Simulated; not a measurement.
**Collinear magnetic orders of ZrNi5**

Does ZrNi5 prefer parallel or opposed moments?

Program: an electronic-structure code. Level of theory: PBEsol; plane-wave spin-polarised DFT, collinear, default PAW files, self-consistent single point. Results are calculated unless marked as measured.

Report form: the programs' logs are mostly left out.

The database entry behind the starting cell has ideal inner coordinates that were not refined, so it need not match the best structure at ambient conditions.

## Step 1: Set-up

The structure is cubic, space group F-43m (No. 216). Conventional cell: a = 6.702 Å, b = 6.702 Å, c = 6.702 Å, α = 90.00°, β = 90.00°, γ = 90.00°. Zr has 16 Ni at 2.78 to 2.90 Å nearest. Nearest to Ni lie 12 Ni at 2.78 Å and 4 Zr at 2.90 Å. Nearest to Ni lie 9 Ni at 2.37 to 2.78 Å and 3 Zr at 2.78 Å. Farther neighbours are not listed.

## Step 2: Run 1 (ferro +++++)

The density is converged from the given moments; the state reached depends on that start.

All moments start parallel, the simplest order.

input.yaml reads:

```yaml
crystal:
  lattice:
    - [0.0, 3.351, 3.351]
    - [3.351, 0.0, 3.351]
    - [3.351, 3.351, 0.0]
  atoms:
    - { symbol: Zr, position: [0.0, 0.0, 0.0] }
    - { symbol: Ni, position: [0.25, 0.25, 0.25], spin: 1.0 }
    - { symbol: Ni, position: [0.625, 0.625, 0.625], spin: 1.0 }
    - { symbol: Ni, position: [0.125, 0.625, 0.625], spin: 1.0 }
    - { symbol: Ni, position: [0.625, 0.625, 0.125], spin: 1.0 }
    - { symbol: Ni, position: [0.625, 0.125, 0.625], spin: 1.0 }
magnetization:
  spin_polarized: true
kpoints:
  mp_grid: { grid: [10, 10, 10] }
hamiltonian:
  xc: pbesol
scf:
  occupations: { method: fermi_dirac, width: 0.05 }
  lower_state_search: "off"
checkpoint:
  write: ground.run
  compress: false
  write_wavefunctions: false
  write_every: 100000
```

Command:

```console
$ dft run input.yaml --threads 4 --pin off --max-ram 8192MiB --backend cpu --events-out ev --progress --plain --runs-dir out
```

Elapsed: 23 s, on 4 threads of Arm Neoverse V2, shared host; peak memory 0.59 GiB.

Site moment by atom:

```csv
atom,site moment (μB)
Zr1,-0.015
Ni2,0.233
Ni3,0.070
Ni4,0.070
Ni5,0.070
Ni6,0.070
```

The run ends ferromagnetic, with moments up to 0.233 μB; some typed moments fell under 0.15 μB.

## Step 3: Start 2: ferri +++−−

Now an order with opposed moments, at the same cutoff and smearing.

Changes to input.yaml since step 2:

```diff
@@ -10,4 +10,4 @@
     - { symbol: Ni, position: [0.125, 0.625, 0.625], spin: 1.0 }
-    - { symbol: Ni, position: [0.625, 0.625, 0.125], spin: 1.0 }
-    - { symbol: Ni, position: [0.625, 0.125, 0.625], spin: 1.0 }
+    - { symbol: Ni, position: [0.625, 0.625, 0.125], spin: -1.0 }
+    - { symbol: Ni, position: [0.625, 0.125, 0.625], spin: -1.0 }
 magnetization:
```

The job ended after 1.8 min (4 threads; peak memory 1.3 GiB; 6.8 min of CPU time).

Site moment by atom:

```csv
atom,site moment (μB)
Zr1,-0.015
Ni2,0.233
Ni3,0.070
Ni4,0.070
Ni5,0.070
Ni6,0.070
```

The run ends ferromagnetic, with moments up to 0.233 μB; some typed moments fell under 0.15 μB.

## Step 4: Order 3, typed as antiferro q=(0,0,1/2) +−+−−+−+−+

Wavevectors q are in fractions of the reciprocal vectors of the first cell as typed.

The cell is doubled to 12 atoms to hold this order.

input.yaml, the sections that differ from step 3:

```yaml
crystal:
  lattice:
    - [0.0, 3.351, 3.351]
    - [3.351, 0.0, 3.351]
    - [6.702, 6.702, 0.0]
  atoms:
    - { symbol: Zr, position: [0.0, 0.0, 0.0] }
    - { symbol: Zr, position: [0.0, 0.0, 0.5] }
    - { symbol: Ni, position: [0.25, 0.25, 0.125], spin: 1.0 }
    - { symbol: Ni, position: [0.25, 0.25, 0.625], spin: -1.0 }
    - { symbol: Ni, position: [0.625, 0.625, 0.3125], spin: 1.0 }
    - { symbol: Ni, position: [0.625, 0.625, 0.8125], spin: -1.0 }
    - { symbol: Ni, position: [0.125, 0.625, 0.3125], spin: -1.0 }
    - { symbol: Ni, position: [0.125, 0.625, 0.8125], spin: 1.0 }
    - { symbol: Ni, position: [0.625, 0.625, 0.0625], spin: -1.0 }
    - { symbol: Ni, position: [0.625, 0.625, 0.5625], spin: 1.0 }
    - { symbol: Ni, position: [0.625, 0.125, 0.3125], spin: -1.0 }
    - { symbol: Ni, position: [0.625, 0.125, 0.8125], spin: 1.0 }
kpoints:
  mp_grid: { grid: [10, 10, 5] }
# magnetization, hamiltonian, scf, checkpoint: as in step 3
```

Elapsed: 3.7 min, on 4 threads; peak memory 2.9 GiB.

The site moment vanishes on all atoms.

The run ends non-magnetic by the rule used here (no moment over 0.15 μB; the largest is 0.000), 0.181 meV an atom above the first run in free energy.

## Step 5: Run 4 (antiferro q=(0,0,1/2) +−+−+−−++−)

This order needs a doubled cell of 12 atoms.

input.yaml, the sections that differ from step 4:

```yaml
crystal:
  lattice:
    - [0.0, 3.351, 3.351]
    - [3.351, 0.0, 3.351]
    - [6.702, 6.702, 0.0]
  atoms:
    - { symbol: Zr, position: [0.0, 0.0, 0.0] }
    - { symbol: Zr, position: [0.0, 0.0, 0.5] }
    - { symbol: Ni, position: [0.25, 0.25, 0.125], spin: 1.0 }
    - { symbol: Ni, position: [0.25, 0.25, 0.625], spin: -1.0 }
    - { symbol: Ni, position: [0.625, 0.625, 0.3125], spin: 1.0 }
    - { symbol: Ni, position: [0.625, 0.625, 0.8125], spin: -1.0 }
    - { symbol: Ni, position: [0.125, 0.625, 0.3125], spin: 1.0 }
    - { symbol: Ni, position: [0.125, 0.625, 0.8125], spin: -1.0 }
    - { symbol: Ni, position: [0.625, 0.625, 0.0625], spin: -1.0 }
    - { symbol: Ni, position: [0.625, 0.625, 0.5625], spin: 1.0 }
    - { symbol: Ni, position: [0.625, 0.125, 0.3125], spin: 1.0 }
    - { symbol: Ni, position: [0.625, 0.125, 0.8125], spin: -1.0 }
# magnetization, kpoints, hamiltonian, scf, checkpoint: as in step 4
```

Elapsed: 83 s, on 4 threads; peak memory 1.6 GiB.

The run ends non-magnetic by the rule used here (no moment over 0.15 μB; the largest is 0.000), 0.181 meV an atom above the first run in free energy.

## Step 6: Start 5: antiferro q=(0,1/2,1/2) +−+−+−−+−+

This order needs a doubled cell of 12 atoms.

This run holds the same structure in another cell (b 4.739 → 9.478 Å, c 9.478 → 8.208 Å, α 60.0 → 30.0°, β 60.0 → 54.7°).

input.yaml, the sections that differ from step 5:

```yaml
crystal:
  lattice:
    - [0.0, 3.351, 3.351]
    - [6.702, 0.0, 6.702]
    - [6.702, 3.351, 3.351]
  atoms:
    - { symbol: Zr, position: [0.0, 0.0, 0.0] }
    - { symbol: Zr, position: [0.0, 0.5, 0.0] }
    - { symbol: Ni, position: [0.25, 0.0, 0.25], spin: 1.0 }
    - { symbol: Ni, position: [0.25, 0.5, 0.25], spin: -1.0 }
    - { symbol: Ni, position: [0.625, 0.0, 0.625], spin: 1.0 }
    - { symbol: Ni, position: [0.625, 0.5, 0.625], spin: -1.0 }
    - { symbol: Ni, position: [0.125, 0.0, 0.625], spin: 1.0 }
    - { symbol: Ni, position: [0.125, 0.5, 0.625], spin: -1.0 }
    - { symbol: Ni, position: [0.625, 0.25, 0.125], spin: -1.0 }
    - { symbol: Ni, position: [0.625, 0.75, 0.125], spin: 1.0 }
    - { symbol: Ni, position: [0.625, 0.75, 0.625], spin: -1.0 }
    - { symbol: Ni, position: [0.625, 0.25, 0.625], spin: 1.0 }
kpoints:
  mp_grid: { grid: [10, 5, 10] }
# magnetization, hamiltonian, scf, checkpoint: as in step 5
```

Elapsed: 69 s, on 4 threads; peak memory 1.7 GiB.

The run ends non-magnetic by the rule used here (no moment over 0.15 μB; the largest is 0.000), 0.181 meV an atom above the first run in free energy.

## Step 7: The states side by side

Lowest of the starts tried; no proof of the ground state; magnetic atoms are those with over 0.1 μB in the lowest state with moments; «order kept» is no where a typed moment turned over or fell under 0.15 μB. Ranking, by row:

```csv
typed order,final state,order kept,energy over the lowest (meV an atom),energy (meV a magnetic atom),largest moment (μB),net moment (μB a cell),atoms
ferri +++--,ferromagnetic,no,0,0,0.233,0.461,6
ferro +++++,ferromagnetic,no,0,0,0.233,0.461,6
"antiferro q=(0,1/2,1/2) +-+-+--+-+",non-magnetic,no,0.181,1.087,0,0,12
"antiferro q=(0,0,1/2) +-+-+--++-",non-magnetic,no,0.181,1.088,0,0,12
"antiferro q=(0,0,1/2) +-+--+-+-+",non-magnetic,no,0.181,1.088,0,0,12
```

## Step 8: Summary of results

| Property | Result |
| --- | --- |
| lowest state found | ferromagnetic (typed ferri +++−−) |
| largest site moment in that state | 0.233 μB |
| net moment a cell in that state | 0.46 μB |
| next state | non-magnetic, 1.09 meV a magnetic atom higher |

In words: Of the runs that finished, the ferromagnetic state from the start «ferri +++−−» lies lowest, with moments up to 0.233 μB, 1.1 meV a magnetic atom below the next, a non-magnetic state. That difference is the free energy gained by forming the moments at this smearing; at zero width it is larger. These are free energies at a smearing of 0.05 eV; extrapolated to zero width the step to the next state is 3.20 meV a magnetic atom.

Caveats: Only free energies at a smearing of 0.05 eV are compared; with states at the Fermi level the differences shift at zero width. Only 2 distinct collinear end states were compared; further patterns, canted and longer-period orders are not in the ranking. The cell is a database entry; whether it is the phase that this substance takes at low temperature was not checked, so the results belong to this structure alone. The program's own search for lower states was off in the run that this rests on.

[Logs and program files are shortened in this print: banners, set-up blocks, solver, clock and traceback lines can be left out without a mark of their own.]

[Logs are printed without paths, hosts, clocks, repeated set-up lines and the standing remarks that a program may print on its own settings, such as how far it seeks lower states.]

[Hosts, paths, dates, database ids (printed as entryN), source tags and the programs' standing remarks are cut or masked in the printed files.]

[Where a cell is said to come from a database of computed structures, the database is the Materials Project.]
